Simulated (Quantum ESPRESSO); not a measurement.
**Phonon transport in KBr (Fm-3m) with pw.x and phono3py**

Wanted: κ(T) of KBr with its sensitivity to mesh, solver and scattering.

Experimental results on record:
- thermal conductivity 3.4 W/m/K near room temperature (given in “Combining the AFLOW GIBBS and Elastic Libraries to efficiently and robustly screen thermo-mechanical properties of solids”, 2017, arXiv:1611.05714)
- thermal conductivity 3.4 W/m/K near room temperature (given in “Predicting the lattice thermal conductivity of solids by solving the Boltzmann transport equation: AFLOW - AAPL an automated, accurate and efficient framework”, 2017, arXiv:1611.05481)

Program: Quantum ESPRESSO 7.5. Level of theory: DFT PBE, scalar-relativistic, plane waves, GBRV ultrasoft pseudopotentials. Results are calculated unless marked as measured.

**1. Set-up**

Symmetry: Fm-3m, No. 225, cubic system. The conventional cell has a = 6.600 Å, b = 6.600 Å, c = 6.600 Å, α = 90.00°, β = 90.00°, γ = 90.00°. Nearest to K lie 6 Br at 3.30 Å. Nearest to Br lie 6 K at 3.30 Å. Farther neighbours and most contacts between anions are not listed.

**2. Probe on a coarse mesh**

Before spending time, one coarse run tells the gap and the pressure of the starting cell.

The input, probe.in:

```
&CONTROL
  calculation = 'scf'
  prefix      = 'x'
  outdir      = './tmp'
  pseudo_dir  = './pseudo'
  tprnfor     = .true.
  tstress     = .true.
  verbosity   = 'high'
/
&SYSTEM
  ibrav       = 0
  nat         = 2
  ntyp        = 2
  ecutwfc     = 40.0
  ecutrho     = 240.0
  occupations = 'smearing'
  smearing    = 'gaussian'
  degauss     = 0.01
/
&ELECTRONS
  conv_thr         = 1.0d-07
  mixing_beta      = 0.7
  electron_maxstep = 100
/
ATOMIC_SPECIES
 K      39.0983  K.upf
 Br     79.9040  Br.upf
CELL_PARAMETERS angstrom
     0.000000000    3.300000000    3.300000000
     3.300000000    0.000000000    3.300000000
     3.300000000    3.300000000    0.000000000
ATOMIC_POSITIONS crystal
 K      0.000000000   0.000000000   0.000000000
 Br     0.500000000   0.500000000   0.500000000
K_POINTS automatic
 6 6 6 0 0 0
```

Started as:

```console
OMP_NUM_THREADS=1 mpirun -n 8 pw.x -nk 8 -in probe.in > probe.out
```

The program printed:

```text
Program PWSCF v.7.5

     This program is part of the open-source Quantum ESPRESSO suite
     for quantum simulation of materials; please cite
         "P. Giannozzi et al., J. Phys.:Condens. Matter 21 395502 (2009);
         "P. Giannozzi et al., J. Phys.:Condens. Matter 29 465901 (2017);
         "P. Giannozzi et al., J. Chem. Phys. 152 154105 (2020);
     in publications or presentations arising from this work. More details at

     Message from routine setup:
     using ibrav=0 with symmetry is DISCOURAGED, use correct ibrav instead

     G-vector sticks info
     --------------------
     sticks:   dense  smooth     PW     G-vecs:    dense   smooth      PW
     Sum        1285     847    253                30467    16529    2733

     Using Slab Decomposition

     bravais-lattice index     =            0
     lattice parameter (alat)  =       8.8192  a.u.
     unit-cell volume          =     485.0298 (a.u.)^3
     number of atoms/cell      =            2
     number of atomic types    =            2
     number of electrons       =        16.00
     number of Kohn-Sham states=           12
     kinetic-energy cutoff     =      40.0000  Ry
     charge density cutoff     =     240.0000  Ry
     scf convergence threshold =      1.0E-07
     mixing beta               =       0.7000
     number of iterations used =            8  plain     mixing
     Exchange-correlation=  SLA  PW   PBX  PBC
                           (   1   4   3   4   0   0   0)

     celldm(1)=   8.819172  celldm(2)=   0.000000  celldm(3)=   0.000000
     celldm(4)=   0.000000  celldm(5)=   0.000000  celldm(6)=   0.000000

     crystal axes: (cart. coord. in units of alat)
               a(1) = (   0.000000   0.707107   0.707107 )
               a(2) = (   0.707107   0.000000   0.707107 )
               a(3) = (   0.707107   0.707107   0.000000 )

     reciprocal axes: (cart. coord. in units 2 pi/alat)
               b(1) = ( -0.707107  0.707107  0.707107 )
               b(2) = (  0.707107 -0.707107  0.707107 )
               b(3) = (  0.707107  0.707107 -0.707107 )

     PseudoPot. # 1 for K  read from file:
     ./pseudo/K.upf
     Pseudo is Ultrasoft + core correction, Zval =  9.0
     Using radial grid of  841 points,  6 beta functions with:
                l(1) =   0
                l(2) =   0
                l(3) =   1
                l(4) =   1
                l(5) =   2
                l(6) =   2
     Q(r) pseudized with  6 coefficients,  rinner =    1.500   1.500   1.500
                                                       1.500   1.500

     PseudoPot. # 2 for Br read from file:
     ./pseudo/Br.upf
     Pseudo is Ultrasoft + core correction, Zval =  7.0
     Using radial grid of  879 points,  6 beta functions with:
                l(1) =   0
                l(2) =   0
                l(3) =   1
                l(4) =   1
                l(5) =   2
                l(6) =   2
     Q(r) pseudized with  8 coefficients,  rinner =    1.100   1.100   1.100
                                                       1.100   1.100

     atomic species   valence    mass     pseudopotential
     K                 9.00    39.09830     K ( 1.00)
     Br                7.00    79.90400     Br( 1.00)

     48 Sym. Ops., with inversion, found

                                    s                        frac. trans.

      isym =  1     identity

 cryst.   s( 1) = (     1          0          0      )
                  (     0          1          0      )
                  (     0          0          1      )

 cart.    s( 1) = (  1.0000000 -0.0000000  0.0000000 )
                  ( -0.0000000  1.0000000  0.0000000 )
                  ( -0.0000000  0.0000000  1.0000000 )

      isym =  2     180 deg rotation - cart. axis [0,0,1]

 cryst.   s( 2) = (     0          1         -1      )
                  (     1          0         -1      )
                  (     0          0         -1      )

 cart.    s( 2) = ( -1.0000000  0.0000000  0.0000000 )
                  (  0.0000000 -1.0000000  0.0000000 )
                  (  0.0000000 -0.0000000  1.0000000 )

      isym =  3     180 deg rotation - cart. axis [0,1,0]

 cryst.   s( 3) = (     0         -1          1      )
                  (     0         -1          0      )
                  (     1         -1          0      )

 cart.    s( 3) = ( -1.0000000 -0.0000000 -0.0000000 )
                  (  0.0000000  1.0000000 -0.0000000 )
                  (  0.0000000  0.0000000 -1.0000000 )

      isym =  4     180 deg rotation - cart. axis [1,0,0]

 cryst.   s( 4) = (    -1          0          0      )
                  (    -1          0          1      )
                  (    -1          1          0      )

 cart.    s( 4) = (  1.0000000  0.0000000 -0.0000000 )
                  ( -0.0000000 -1.0000000 -0.0000000 )
                  ( -0.0000000 -0.0000000 -1.0000000 )

      isym =  5     180 deg rotation - cart. axis [1,1,0]

 cryst.   s( 5) = (    -1          0          1      )
[...]
cart.    s( 5) = ( -0.0000000  1.0000000 -0.0000000 )
[...]
isym =  6     180 deg rotation - cart. axis [1,-1,0]

 cryst.   s( 6) = (     0         -1          0      )
[...]
cart.    s( 6) = (  0.0000000 -1.0000000 -0.0000000 )
[...]
isym =  7      90 deg rotation - cart. axis [0,0,-1]

 cryst.   s( 7) = (     0          1          0      )
[...]
cart.    s( 7) = (  0.0000000  1.0000000  0.0000000 )
[...]
isym =  8      90 deg rotation - cart. axis [0,0,1]

 cryst.   s( 8) = (     1          0         -1      )
[...]
cart.    s( 8) = ( -0.0000000 -1.0000000  0.0000000 )
[...]
isym =  9     180 deg rotation - cart. axis [1,0,1]

 cryst.   s( 9) = (    -1          1          0      )
[...]
cart.    s( 9) = (  0.0000000  0.0000000  1.0000000 )
[...]
isym = 10     180 deg rotation - cart. axis [-1,0,1]

 cryst.   s(10) = (     0          0         -1      )
[...]
cart.    s(10) = ( -0.0000000  0.0000000 -1.0000000 )
[...]
isym = 11      90 deg rotation - cart. axis [0,1,0]

 cryst.   s(11) = (     0          0          1      )
[...]
cart.    s(11) = ( -0.0000000 -0.0000000  1.0000000 )
[...]
isym = 12      90 deg rotation - cart. axis [0,-1,0]

 cryst.   s(12) = (     1         -1          0      )
[...]
7.6862   9.3369  11.1699  11.1708

     occupation numbers
     1.0000   1.0000   1.0000   1.0000   1.0000   1.0000   1.0000   1.0000
     0.0000   0.0000   0.0000   0.0000

          k = 0.2357 0.0000-0.0000 (  2061 PWs)   bands (ev):

   -26.6889 -11.2416 -10.1688 -10.1688 -10.0854   0.6439   1.0107   1.0107
     6.3278   8.0843   9.3888   9.3891

     occupation numbers
     1.0000   1.0000   1.0000   1.0000   1.0000   1.0000   1.0000   1.0000
     0.0000   0.0000   0.0000   0.0000

          k = 0.3536 0.1179-0.1179 (  2059 PWs)   bands (ev):

   -26.6866 -11.2784 -10.1746 -10.1730 -10.0315   0.3018   0.8421   0.8913
     7.2701   7.9891  10.0810  10.1195

     occupation numbers
     1.0000   1.0000   1.0000   1.0000   1.0000   1.0000   1.0000   1.0000
     0.0000   0.0000   0.0000   0.0000

          k =-0.2357-0.4714 0.4714 (  2070 PWs)   bands (ev):

   -26.6848 -11.3160 -10.1824 -10.1734  -9.9755   0.0744   0.6820   0.7759
     7.8691   8.9094  10.3674  10.6626

     occupation numbers
     1.0000   1.0000   1.0000   1.0000   1.0000   1.0000   1.0000   1.0000
     0.0000   0.0000   0.0000   0.0000

          k =-0.1179-0.3536 0.3536 (  2071 PWs)   bands (ev):

   -26.6852 -11.3200 -10.1891 -10.1657  -9.9684   0.1093   0.7195   0.7731
     7.8581   8.8259  10.1374  10.1644

     occupation numbers
     1.0000   1.0000   1.0000   1.0000   1.0000   1.0000   1.0000   1.0000
     0.0000   0.0000   0.0000   0.0000

          k = 0.0000-0.2357 0.2357 (  2071 PWs)   bands (ev):

[...]
occupation numbers
[...]
k = 0.4714 0.0000-0.0000 (  2064 PWs)   bands (ev):

[...]
occupation numbers
[...]
k =-0.1179-0.5893 0.5893 (  2074 PWs)   bands (ev):

[...]
occupation numbers
[...]
k =-0.0000-0.4714 0.4714 (  2079 PWs)   bands (ev):

[...]
occupation numbers
[...]
k =-0.7071 0.0000 0.0000 (  2068 PWs)   bands (ev):

   -26.6835 -11.0982 -10.2506 -10.1958 -10.1958   0.2850   0.8122   0.8122
     6.9678   8.2978  10.4677  10.6029

     occupation numbers
     1.0000   1.0000   1.0000   1.0000   1.0000   1.0000   1.0000   1.0000
     0.0000   0.0000   0.0000   0.0000

          k =-0.2357-0.4714 0.7071 (  2071 PWs)   bands (ev):

   -26.6848 -11.2576 -10.1993 -10.1811 -10.0365   0.2331   0.7231   0.7536
     7.9433   8.1628   9.9681  10.8742

     occupation numbers
     1.0000   1.0000   1.0000   1.0000   1.0000   1.0000   1.0000   1.0000
     0.0000   0.0000   0.0000   0.0000

          k =-0.1179-0.3536 0.5893 (  2072 PWs)   bands (ev):

   -26.6839 -11.2456 -10.2089 -10.1956 -10.0326   0.2712   0.5698   0.7011
     8.3077   8.6894   9.6529  10.2592

     occupation numbers
     1.0000   1.0000   1.0000   1.0000   1.0000   1.0000   1.0000   1.0000
     0.0000   0.0000   0.0000   0.0000

          k =-0.7071 0.2357 0.0000 (  2090 PWs)   bands (ev):

   -26.6835 -11.1728 -10.2374 -10.2096 -10.0951   0.3905   0.6212   0.6494
     7.6981   9.0219   9.3953  10.3384

     occupation numbers
     1.0000   1.0000   1.0000   1.0000   1.0000   1.0000   1.0000   1.0000
     0.0000   0.0000   0.0000   0.0000

     the Fermi energy is     2.3857 ev

!    total energy              =    -104.09470393 Ry
     estimated scf accuracy    <       0.00000003 Ry
     smearing contrib. (-TS)   =      -0.00000000 Ry
     internal energy E=F+TS    =    -104.09470393 Ry

     The total energy is F=E-TS. E is the sum of the following terms:
     one-electron contribution =     -29.45892754 Ry
     hartree contribution      =      19.44825588 Ry
     xc contribution           =     -35.28615709 Ry
     ewald contribution        =     -58.79787518 Ry

     convergence has been achieved in   7 iterations

     Forces acting on atoms (cartesian axes, Ry/au):

     atom    1 type  1   force =    -0.00000000    0.00000000    0.00000000
     atom    2 type  2   force =    -0.00000000   -0.00000000    0.00000000
     The non-local contrib.  to forces
     atom    1 type  1   force =     0.00000000    0.00000000   -0.00000000
     atom    2 type  2   force =     0.00000000   -0.00000000   -0.00000000
     The ionic contribution  to forces
     atom    1 type  1   force =     0.00000000    0.00000000    0.00000000
     atom    2 type  2   force =     0.00000000   -0.00000000    0.00000000
     The local contribution  to forces
     atom    1 type  1   force =     0.00000000    0.00000000    0.00000000
     atom    2 type  2   force =    -0.00000000   -0.00000000   -0.00000000
     The core correction contribution to forces
     atom    1 type  1   force =    -0.00000000   -0.00000000    0.00000000
     atom    2 type  2   force =    -0.00000000    0.00000000   -0.00000000
     The Hubbard contrib.    to forces
     atom    1 type  1   force =     0.00000000    0.00000000    0.00000000
     atom    2 type  2   force =     0.00000000    0.00000000    0.00000000
     The SCF correction term to forces
     atom    1 type  1   force =    -0.00000000    0.00000000    0.00000000
     atom    2 type  2   force =     0.00000000    0.00000000    0.00000000

     Total force =     0.000000     Total SCF correction =     0.000000

     Computing stress (Cartesian axis) and pressure

          total   stress  (Ry/bohr**3)                   (kbar)     P=        1.48
   0.00001009  -0.00000000  -0.00000000            1.48       -0.00       -0.00
  -0.00000000   0.00001009  -0.00000000           -0.00        1.48       -0.00
  -0.00000000  -0.00000000   0.00001009           -0.00       -0.00        1.48

     kinetic stress (kbar)   5524.77      0.00      0.00
                                0.00   5524.77      0.00
                                0.00      0.00   5524.77

     local   stress (kbar)   -880.77     -0.00      0.00
                               -0.00   -880.77      0.00
                                0.00      0.00   -880.77

     nonloc. stress (kbar)    979.72      0.00      0.00
                                0.00    979.72      0.00
                                0.00      0.00    979.72

     hartree stress (kbar)   1966.16      0.00      0.00
                                0.00   1966.16     -0.00
                                0.00     -0.00   1966.16

     exc-cor stress (kbar)   4714.56     -0.00      0.00
                               -0.00   4714.56      0.00
                                0.00      0.00   4714.56

     corecor stress (kbar)  -6358.67     -0.00     -0.00
                               -0.00  -6358.67     -0.00
                               -0.00     -0.00  -6358.67

     ewald   stress (kbar)  -5944.28      0.00      0.00
                                0.00  -5944.28      0.00
                                0.00      0.00  -5944.28

     hubbard stress (kbar)      0.00      0.00      0.00
                                0.00      0.00      0.00
                                0.00      0.00      0.00

     DFT-D   stress (kbar)      0.00      0.00      0.00
[...]
XDM     stress (kbar)      0.00      0.00      0.00
[...]
dft-nl  stress (kbar)      0.00      0.00      0.00
                                0.00      0.00      0.00
                                0.00      0.00      0.00

     TS-vdW  stress (kbar)      0.00      0.00      0.00
                                0.00      0.00      0.00
                                0.00      0.00      0.00

     MDB     stress (kbar)      0.00      0.00      0.00
                                0.00      0.00      0.00
                                0.00      0.00      0.00

     3D-RISM stress (kbar)      0.00      0.00      0.00
                                0.00      0.00      0.00
                                0.00      0.00      0.00

     Writing all to output data dir ./tmp/x.save/ :
     XML data file, charge density, pseudopotentials, collected wavefunctions

   JOB DONE.
```

Elapsed: 3 s, on 8 MPI ranks of Arm Neoverse V2, shared host.

This step gave:

| Property | Result |
| --- | --- |
| volume per atom | 35.94 Å³ |
| pressure | 0.148 GPa |
| gap on the k-mesh | 4.434 eV |

The start is under 0.15 GPa at this level and looks like an insulator or semiconductor on this mesh.

[end of part 1 of 5]

[Logs are printed without paths, hosts, clocks, repeated set-up lines and the standing remarks that a program may print on its own settings, such as how far it seeks lower states.]

[Hosts, paths, dates, database ids (printed as entryN), source tags and the programs' standing remarks are cut or masked in the printed files.]

[A step with changed settings may run another functional than the one named; its input shows which.]

[Of the runs on displaced cells, only some may be shown.]
